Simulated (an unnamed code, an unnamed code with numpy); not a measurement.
# AlN: the band gap under zero-point and thermal motion, part 4 of 5

Aim: by how much do lattice vibrations shift the gap of AlN at 0 K and on heating? The cell was relaxed beforehand at this level; its volume lies 2.3 % under that of the starting entry.

unnamed code; DFT LDA, scalar-relativistic, plane waves, PAW.

So far. Step 7 (Displaced supercell, sign 1): The run ends at a pressure of 0.98 GPa. Step 8 (Thermal line, sign -1): The run ends at a pressure of 1.10 GPa.

The database entry behind the starting cell differs from later determinations by our own check (inner coordinate u about 0.002 short), so it need not match the best structure at ambient conditions.

## (11) The crystal at rest, 128 atoms

System of this step: AlN. The cell holds 128 atoms: 64 Al and 64 N. Cell: a = 12.355 Å, b = 12.355 Å, c = 9.887 Å, α = 90.0°, β = 90.0°, γ = 120.0°. It derives from AlN, repeated 4×4×2.

Input file input.yaml:

```yaml
crystal:
  lattice:
    - [12.3550263265, 0.0, 0.0]
    - [-6.1775131632, 10.6997666631, 0.0]
    - [0.0, 0.0, 9.8866286142]
  atoms:
    - { symbol: Al, position: [0.0833333333, 0.1666666667, 0.9995042004] }
    - { symbol: Al, position: [0.3333333333, 0.1666666667, 0.9995042004] }
    - { symbol: Al, position: [0.5833333333, 0.1666666667, 0.9995042004] }
    - { symbol: Al, position: [0.8333333333, 0.1666666667, 0.9995042004] }
    - { symbol: Al, position: [0.0833333333, 0.4166666667, 0.9995042004] }
    - { symbol: Al, position: [0.3333333333, 0.4166666667, 0.9995042004] }
    - { symbol: Al, position: [0.5833333333, 0.4166666667, 0.9995042004] }
    - { symbol: Al, position: [0.8333333333, 0.4166666667, 0.9995042004] }
    - { symbol: Al, position: [0.0833333333, 0.6666666667, 0.9995042004] }
    - { symbol: Al, position: [0.3333333333, 0.6666666667, 0.9995042004] }
    - { symbol: Al, position: [0.5833333333, 0.6666666667, 0.9995042004] }
    - { symbol: Al, position: [0.8333333333, 0.6666666667, 0.9995042004] }
    - { symbol: Al, position: [0.0833333333, 0.9166666667, 0.9995042004] }
    - { symbol: Al, position: [0.3333333333, 0.9166666667, 0.9995042004] }
    - { symbol: Al, position: [0.5833333333, 0.9166666667, 0.9995042004] }
    - { symbol: Al, position: [0.8333333333, 0.9166666667, 0.9995042004] }
    - { symbol: Al, position: [0.0833333333, 0.1666666667, 0.4995042004] }
    - { symbol: Al, position: [0.3333333333, 0.1666666667, 0.4995042004] }
    - { symbol: Al, position: [0.5833333333, 0.1666666667, 0.4995042004] }
    - { symbol: Al, position: [0.8333333333, 0.1666666667, 0.4995042004] }
    - { symbol: Al, position: [0.0833333333, 0.4166666667, 0.4995042004] }
    - { symbol: Al, position: [0.3333333333, 0.4166666667, 0.4995042004] }
    - { symbol: Al, position: [0.5833333333, 0.4166666667, 0.4995042004] }
    - { symbol: Al, position: [0.8333333333, 0.4166666667, 0.4995042004] }
    - { symbol: Al, position: [0.0833333333, 0.6666666667, 0.4995042004] }
    - { symbol: Al, position: [0.3333333333, 0.6666666667, 0.4995042004] }
    - { symbol: Al, position: [0.5833333333, 0.6666666667, 0.4995042004] }
    - { symbol: Al, position: [0.8333333333, 0.6666666667, 0.4995042004] }
    - { symbol: Al, position: [0.0833333333, 0.9166666667, 0.4995042004] }
    - { symbol: Al, position: [0.3333333333, 0.9166666667, 0.4995042004] }
    - { symbol: Al, position: [0.5833333333, 0.9166666667, 0.4995042004] }
    - { symbol: Al, position: [0.8333333333, 0.9166666667, 0.4995042004] }
    - { symbol: Al, position: [0.1666666667, 0.0833333333, 0.2495042004] }
    - { symbol: Al, position: [0.4166666667, 0.0833333333, 0.2495042004] }
    - { symbol: Al, position: [0.6666666667, 0.0833333333, 0.2495042004] }
    - { symbol: Al, position: [0.9166666667, 0.0833333333, 0.2495042004] }
    - { symbol: Al, position: [0.1666666667, 0.3333333333, 0.2495042004] }
    - { symbol: Al, position: [0.4166666667, 0.3333333333, 0.2495042004] }
    - { symbol: Al, position: [0.6666666667, 0.3333333333, 0.2495042004] }
    - { symbol: Al, position: [0.9166666667, 0.3333333333, 0.2495042004] }
    - { symbol: Al, position: [0.1666666667, 0.5833333333, 0.2495042004] }
    - { symbol: Al, position: [0.4166666667, 0.5833333333, 0.2495042004] }
    - { symbol: Al, position: [0.6666666667, 0.5833333333, 0.2495042004] }
    - { symbol: Al, position: [0.9166666667, 0.5833333333, 0.2495042004] }
    - { symbol: Al, position: [0.1666666667, 0.8333333333, 0.2495042004] }
    - { symbol: Al, position: [0.4166666667, 0.8333333333, 0.2495042004] }
    - { symbol: Al, position: [0.6666666667, 0.8333333333, 0.2495042004] }
    - { symbol: Al, position: [0.9166666667, 0.8333333333, 0.2495042004] }
    - { symbol: Al, position: [0.1666666667, 0.0833333333, 0.7495042004] }
    - { symbol: Al, position: [0.4166666667, 0.0833333333, 0.7495042004] }
    - { symbol: Al, position: [0.6666666667, 0.0833333333, 0.7495042004] }
    - { symbol: Al, position: [0.9166666667, 0.0833333333, 0.7495042004] }
    - { symbol: Al, position: [0.1666666667, 0.3333333333, 0.7495042004] }
    - { symbol: Al, position: [0.4166666667, 0.3333333333, 0.7495042004] }
    - { symbol: Al, position: [0.6666666667, 0.3333333333, 0.7495042004] }
    - { symbol: Al, position: [0.9166666667, 0.3333333333, 0.7495042004] }
    - { symbol: Al, position: [0.1666666667, 0.5833333333, 0.7495042004] }
    - { symbol: Al, position: [0.4166666667, 0.5833333333, 0.7495042004] }
    - { symbol: Al, position: [0.6666666667, 0.5833333333, 0.7495042004] }
    - { symbol: Al, position: [0.9166666667, 0.5833333333, 0.7495042004] }
    - { symbol: Al, position: [0.1666666667, 0.8333333333, 0.7495042004] }
    - { symbol: Al, position: [0.4166666667, 0.8333333333, 0.7495042004] }
    - { symbol: Al, position: [0.6666666667, 0.8333333333, 0.7495042004] }
    - { symbol: Al, position: [0.9166666667, 0.8333333333, 0.7495042004] }
    - { symbol: "N", position: [0.0833333333, 0.1666666667, 0.1904957996] }
    - { symbol: "N", position: [0.3333333333, 0.1666666667, 0.1904957996] }
    - { symbol: "N", position: [0.5833333333, 0.1666666667, 0.1904957996] }
    - { symbol: "N", position: [0.8333333333, 0.1666666667, 0.1904957996] }
    - { symbol: "N", position: [0.0833333333, 0.4166666667, 0.1904957996] }
    - { symbol: "N", position: [0.3333333333, 0.4166666667, 0.1904957996] }
    - { symbol: "N", position: [0.5833333333, 0.4166666667, 0.1904957996] }
    - { symbol: "N", position: [0.8333333333, 0.4166666667, 0.1904957996] }
    - { symbol: "N", position: [0.0833333333, 0.6666666667, 0.1904957996] }
    - { symbol: "N", position: [0.3333333333, 0.6666666667, 0.1904957996] }
    - { symbol: "N", position: [0.5833333333, 0.6666666667, 0.1904957996] }
    - { symbol: "N", position: [0.8333333333, 0.6666666667, 0.1904957996] }
    - { symbol: "N", position: [0.0833333333, 0.9166666667, 0.1904957996] }
    - { symbol: "N", position: [0.3333333333, 0.9166666667, 0.1904957996] }
    - { symbol: "N", position: [0.5833333333, 0.9166666667, 0.1904957996] }
    - { symbol: "N", position: [0.8333333333, 0.9166666667, 0.1904957996] }
    - { symbol: "N", position: [0.0833333333, 0.1666666667, 0.6904957996] }
    - { symbol: "N", position: [0.3333333333, 0.1666666667, 0.6904957996] }
    - { symbol: "N", position: [0.5833333333, 0.1666666667, 0.6904957996] }
    - { symbol: "N", position: [0.8333333333, 0.1666666667, 0.6904957996] }
    - { symbol: "N", position: [0.0833333333, 0.4166666667, 0.6904957996] }
    - { symbol: "N", position: [0.3333333333, 0.4166666667, 0.6904957996] }
    - { symbol: "N", position: [0.5833333333, 0.4166666667, 0.6904957996] }
    - { symbol: "N", position: [0.8333333333, 0.4166666667, 0.6904957996] }
    - { symbol: "N", position: [0.0833333333, 0.6666666667, 0.6904957996] }
    - { symbol: "N", position: [0.3333333333, 0.6666666667, 0.6904957996] }
    - { symbol: "N", position: [0.5833333333, 0.6666666667, 0.6904957996] }
    - { symbol: "N", position: [0.8333333333, 0.6666666667, 0.6904957996] }
    - { symbol: "N", position: [0.0833333333, 0.9166666667, 0.6904957996] }
    - { symbol: "N", position: [0.3333333333, 0.9166666667, 0.6904957996] }
    - { symbol: "N", position: [0.5833333333, 0.9166666667, 0.6904957996] }
    - { symbol: "N", position: [0.8333333333, 0.9166666667, 0.6904957996] }
    - { symbol: "N", position: [0.1666666667, 0.0833333333, 0.4404957996] }
    - { symbol: "N", position: [0.4166666667, 0.0833333333, 0.4404957996] }
    - { symbol: "N", position: [0.6666666667, 0.0833333333, 0.4404957996] }
    - { symbol: "N", position: [0.9166666667, 0.0833333333, 0.4404957996] }
    - { symbol: "N", position: [0.1666666667, 0.3333333333, 0.4404957996] }
    - { symbol: "N", position: [0.4166666667, 0.3333333333, 0.4404957996] }
    - { symbol: "N", position: [0.6666666667, 0.3333333333, 0.4404957996] }
    - { symbol: "N", position: [0.9166666667, 0.3333333333, 0.4404957996] }
    - { symbol: "N", position: [0.1666666667, 0.5833333333, 0.4404957996] }
    - { symbol: "N", position: [0.4166666667, 0.5833333333, 0.4404957996] }
    - { symbol: "N", position: [0.6666666667, 0.5833333333, 0.4404957996] }
    - { symbol: "N", position: [0.9166666667, 0.5833333333, 0.4404957996] }
    - { symbol: "N", position: [0.1666666667, 0.8333333333, 0.4404957996] }
    - { symbol: "N", position: [0.4166666667, 0.8333333333, 0.4404957996] }
    - { symbol: "N", position: [0.6666666667, 0.8333333333, 0.4404957996] }
    - { symbol: "N", position: [0.9166666667, 0.8333333333, 0.4404957996] }
    - { symbol: "N", position: [0.1666666667, 0.0833333333, 0.9404957996] }
    - { symbol: "N", position: [0.4166666667, 0.0833333333, 0.9404957996] }
    - { symbol: "N", position: [0.6666666667, 0.0833333333, 0.9404957996] }
    - { symbol: "N", position: [0.9166666667, 0.0833333333, 0.9404957996] }
    - { symbol: "N", position: [0.1666666667, 0.3333333333, 0.9404957996] }
    - { symbol: "N", position: [0.4166666667, 0.3333333333, 0.9404957996] }
    - { symbol: "N", position: [0.6666666667, 0.3333333333, 0.9404957996] }
    - { symbol: "N", position: [0.9166666667, 0.3333333333, 0.9404957996] }
    - { symbol: "N", position: [0.1666666667, 0.5833333333, 0.9404957996] }
    - { symbol: "N", position: [0.4166666667, 0.5833333333, 0.9404957996] }
    - { symbol: "N", position: [0.6666666667, 0.5833333333, 0.9404957996] }
    - { symbol: "N", position: [0.9166666667, 0.5833333333, 0.9404957996] }
    - { symbol: "N", position: [0.1666666667, 0.8333333333, 0.9404957996] }
    - { symbol: "N", position: [0.4166666667, 0.8333333333, 0.9404957996] }
    - { symbol: "N", position: [0.6666666667, 0.8333333333, 0.9404957996] }
    - { symbol: "N", position: [0.9166666667, 0.8333333333, 0.9404957996] }
kpoints:
  mp_grid: { grid: [2, 2, 2] }
hamiltonian:
  xc: lda
scf:
  occupations: { method: gaussian, width: 0.01 }
  n_extra_bands: 32
output:
  stress: true
  eigenvalues: true
  eigenstates: { kpoints: [[0.0, 0.0, 0.0], [0.0, 0.0, 0.0]] }
```

On the command line:

```console
> dft run input.yaml --threads 16 --pin off --max-ram 61440MiB --backend cuda --events-out ev --progress --plain --runs-dir out
```

Numbers of over 12 decimals in the logs are rounded to 6 here.

The log of the run:

```text
[...]
Crystal: 128 atoms, lattice volume = 1306.972 Å³
Basis set: ecut = 420 eV, 25587 PW (Γ)
Bands: 288, of which v1, the nominal top of the filled ones, is band 256 counted from 1 (255 counted from 0)
Symmetry: 384 space group operations
[...]
k-points: 4 of 8
[...]
SCF iter   1: F=—  HF=-56951.266990 eV  |F-HF|=—  |Δ(HF+E_count)|=         —  Δρ=9.37e-3  dr2=1.31e0  ethr=1.77e-3  ⟨swp⟩=6.8  Hψ=5437  notcnv=0
[...]
SCF iter   7: F=-56950.847514 eV  HF=-56950.847514 eV  |F-HF|=2.18e-11  |Δ(HF+E_count)|=   8.68e-9  Δρ=2.08e-7  dr2=4.71e-10  ethr=5.13e-12  ⟨swp⟩=1.0  Hψ=3015  notcnv=0
SCF 1 converged in 7 iterations: F = -56950.847514 eV  dr2 = 4.71e-10
[...]
SCF converged after 7 iterations
Free energy (F): -56950.847514 eV
[...]
Internal energy: -56950.847514 eV  (E = F + TS)
E sigma→0 (E₀):  -56950.847514 eV
Fermi energy:    9.310078 eV
[...]
```

The job ended after 2.5 s (1 × NVIDIA GB200 with 16 threads of Arm Neoverse V2, shared host; peak memory 1.5 GiB).

Numbers from this step:

* free energy: -56950.8475 eV
* pressure: -0.01039 GPa

The run ends at a pressure of -0.01 GPa.

## (12) The gap's renormalisation, supercell 4×4×2, supercell k mesh 2×2×2

This step: DFT LDA, scalar-relativistic, plane waves, PAW (unnamed code with numpy post-processing).

This step gave:

```
gap at rest                : 4.417 eV
atoms                      : 128
zero point renormalisation : -231.1 meV
Fröhlich term left out     : -172.7 meV at 0 K: isotropic Froehlich term of the waves longer than the supercell, not in the shifts above
```

## (13) Another volume, V/V0 0.985

A slightly different volume, for the modes' and the gap's change with it.

This step: DFT LDA, scalar-relativistic, plane waves, PAW (unnamed code).

System of this step: AlN. The structure is hexagonal, space group P6_3mc (No. 186). The conventional cell has a = 3.073 Å, b = 3.073 Å, c = 4.918 Å, α = 90.00°, β = 90.00°, γ = 120.00°. Nearest to Al lie 4 N at 1.87 to 1.88 Å. Nearest to N lie 4 Al at 1.87 to 1.88 Å. Farther neighbours and most contacts between anions are not listed.

Input file input.yaml:

```yaml
crystal:
  lattice:
    - [3.0732349298, 0.0, 0.0]
    - [-1.5366174649, 2.661499521, 0.0]
    - [0.0, 0.0, 4.9184731124]
  atoms:
    - { symbol: Al, position: [0.3333333333, 0.6666666667, -0.0009915993] }
    - { symbol: Al, position: [0.6666666667, 0.3333333333, 0.4990084007] }
    - { symbol: "N", position: [0.3333333333, 0.6666666667, 0.3809915993] }
    - { symbol: "N", position: [0.6666666667, 0.3333333333, 0.8809915993] }
kpoints:
  mp_grid: { grid: [12, 12, 6] }
hamiltonian:
  xc: lda
scf:
  occupations: { method: fixed }
output:
  forces: true
  stress: true
  eigenvalues: true
relax:
  adjacent_minimum: "off"
  f_tol: 0.001
  max_steps: 60
  cell: { stress_tol: 0.01, fix: [volume] }
```

The log of the run:

```text
[...]
Crystal: 4 atoms, lattice volume = 40.230 Å³
Basis set: ecut = 420 eV, 785 PW (Γ)
Bands: 12, of which v1, the nominal top of the filled ones, is band 8 counted from 1 (7 counted from 0)
Symmetry: 12 space group operations
[...]
k-points: 76 of 864 (time reversal used)
[...]
--- Relaxed structure (5 steps of the walk, 5 accepted, 2 SCFs on fresh bases) ---
[...]
cell:  # Å, volume = 40.2302 Å³
    - [3.074374, 0.0, 0]
    - [-1.537187, 2.662486, 0]
    - [0, 0.0, 4.914828]
  atoms:
    - { symbol: Al, position: [0.333333, 0.666667, -0.00115083] }
    - { symbol: Al, position: [0.666667, 0.333333, 0.498849] }
    - { symbol: N, position: [0.333333, 0.666667, 0.381151] }
    - { symbol: N, position: [0.666667, 0.333333, 0.881151] }
[key lines of the parts left out:]
SCF converged after 3 iterations
Free energy (F): -1779.708029 eV
Fermi energy:    7.275159 eV
P = ⅓ Tr σ = 3.2599 GPa (32.599 kbar)
```

Elapsed: 3.1 s, on 1 × NVIDIA GB200 with 16 threads; peak memory 0.97 GiB; 9 s of CPU time.

Little changed from the start: no atom moved by 0.005 Å and no cell edge by 0.1 %.

This step gave:

```yaml
free_energy: -1779.7080 eV
pressure: 3.260 GPa
energy_per_atom: -444.9270 eV
volume_per_atom: 10.06 Å³
gap_on_the_ground_state_mesh: 4.545 eV
direct_gap_on_the_ground_state_mesh: 4.545 eV
```

## (14) Band edges at this volume, V/V0 0.985

Input file input.yaml:

```yaml
crystal:
  lattice:
    - [3.0743743977, 0.0, 0.0]
    - [-1.5371871989, 2.6624863292, 0.0]
    - [0.0, 0.0, 4.9148278805]
  atoms:
    - { symbol: Al, position: [0.3333333333, 0.6666666667, -0.001150833] }
    - { symbol: Al, position: [0.6666666667, 0.3333333333, 0.498849167] }
    - { symbol: "N", position: [0.3333333333, 0.6666666667, 0.381150833] }
    - { symbol: "N", position: [0.6666666667, 0.3333333333, 0.881150833] }
kpoints:
  mp_grid: { grid: [12, 12, 6] }
hamiltonian:
  xc: lda
scf:
  occupations: { method: gaussian, width: 0.01 }
  n_extra_bands: 10
output:
  eigenvalues: true
  eigenstates: { kpoints: [[0.0, 0.0, 0.0], [0.0, 0.0, 0.0]] }
checkpoint:
  read: start.run
  write: ck
  compress: false
  write_wavefunctions: false
  write_every: 100000
```

The log of the run:

```text
[...]
GPU FFT provider: cuFFT
GPU libraries: cuBLAS 13.8.1, cuFFT 12.4.0, cuSOLVER 12.3.2
[...]
Crystal: 4 atoms, lattice volume = 40.230 Å³
Basis set: ecut = 420 eV, 785 PW (Γ)
Bands: 18, of which v1, the nominal top of the filled ones, is band 8 counted from 1 (7 counted from 0)
Symmetry: 12 space group operations
[...]
k-points: 76 of 864 (time reversal used)
[...]
GPU buffer pool allocated for 20736 grid points (all kernels)
[...]
SCF iter   6: F=-1779.708029 eV  HF=-1779.708029 eV  |F-HF|=6.82e-13  |Δ(HF+E_count)|=  2.27e-13  Δρ=1.73e-11  dr2=6.16e-20  ethr=1.00e-12  ⟨swp⟩=1.0  Hψ=3040  notcnv=0
SCF 1 converged in 6 iterations: F = -1779.708029 eV  dr2 = 6.16e-20
[...]
SCF converged after 6 iterations
Free energy (F): -1779.708029 eV
[...]
Internal energy: -1779.708029 eV  (E = F + TS)
E sigma→0 (E₀):  -1779.708029 eV
Fermi energy:    9.547581 eV
[...]
--- Band table (eV; the first three rows and the last of 76) ---
  k-point 0: bands = [... 4 lower, 6.3659, 7.0310, 7.0310, 7.2752, 11.8200, 14.1264, 18.0556, 18.4752, ... 6 higher]
  k-point 1: bands = [... 4 lower, 6.4082, 6.6777, 6.9842, 6.9842, 12.2930, 14.2024, 17.8747, 18.4418, ... 6 higher]
  k-point 2: bands = [... 4 lower, 6.5250, 6.5250, 6.8571, 6.8571, 13.2196, 14.2913, 17.5773, 18.4929, ... 6 higher]
  k-point 75: bands = [... 4 lower, 3.2264, 3.2264, 6.4628, 6.4628, 14.6835, 14.6835, 15.1938, 15.1938, ... 6 higher]
```

Elapsed: 2.1 s, on 1 × NVIDIA GB200 with 16 threads; peak memory 0.93 GiB; 2.3 s of CPU time.

From the run's Fermi level; bands 1 to 8 are filled. Levels at the listed points:

```
k1  k2  k3  band 6 (eV)  band 7 (eV)  band 8 (eV)  band 9 (eV)  band 10 (eV)  band 11 (eV)
 0   0   0       -2.517       -2.517       -2.272        2.272         4.579         8.508
 0   0   0       -2.517       -2.517       -2.272        2.272         4.579         8.508
```

At this level the gap is 4.54 eV on the k-mesh of the self-consistent run, which can miss the band edges.

## (15) Phonons, k-mesh 12×12×6, q mesh 4×4×2 (run 2)

input.yaml, the sections that differ from step 14:

```yaml
scf:
  occupations: { method: fixed }
output:
  eigenvalues: true
phonons:
  method: dfpt
  qmesh: [4, 4, 2]
  temperatures: { t_max: 1000, t_step: 50 }
  qpath:
    path:
      - [[0.0, 0.0, 0.0], [0.5, 0.0, 0.0], [0.33333333, 0.33333333, 0.0], [0.0, 0.0, 0.0], [0.0, 0.0, 0.5], [0.5, 0.0, 0.5], [0.33333333, 0.33333333, 0.5], [0.0, 0.0, 0.5]]
      - [[0.5, 0.0, 0.5], [0.5, 0.0, 0.0]]
      - [[0.33333333, 0.33333333, 0.0], [0.33333333, 0.33333333, 0.5]]
    npoints: 10
# crystal, kpoints, hamiltonian: as in step 14
# checkpoint: removed
```

The log of the run:

```text
[...]
Crystal: 4 atoms, lattice volume = 40.230 Å³
Basis set: ecut = 420 eV, 785 PW (Γ), exchange–correlation on 48×48×72 points (8 copies of the dense FFT grid, shifted against one another)
Bands: 12, of which v1, the nominal top of the filled ones, is band 8 counted from 1 (7 counted from 0)
Symmetry: 12 space group operations
k-points: 76 of 864 (time reversal used)
[...]
optical modes at Γ + LO–TO along q̂ = [0.0000, 1.0000, 0.0000]:
      ω (cm⁻¹)  modes    IR ((D/Å)²/amu)
[...]
optical modes at Γ + LO–TO along q̂ = [0.0000, 0.0000, 1.0000]:
      ω (cm⁻¹)  modes    IR ((D/Å)²/amu)
[...]
683.09      2             0.0000
        693.08      2            63.7601
        741.47      1             0.0000
        904.10      1            36.1333
--- Phonons (arbitrary-q DFPT): 8 irreducible q on the 4×4×2 mesh ---
[...]
interpolated dispersion: 94 rows × 12 modes
[...]
[key lines of the parts left out:]
SCF converged after 7 iterations
```

The job ended after 5.8 s (1 × NVIDIA GB200 with 16 threads; peak memory 1.5 GiB; 29 s of CPU time).

(Part 4 of 5 ends here.)

[Launcher and loader lines and one remark on files are left out of these logs.]

[Logs are printed without paths, hosts, clocks, repeated set-up lines and the standing remarks that a program may print on its own settings, such as how far it seeks lower states.]

[Hosts, paths, dates, database ids (printed as entryN), source tags and the programs' standing remarks are cut or masked in the printed files.]
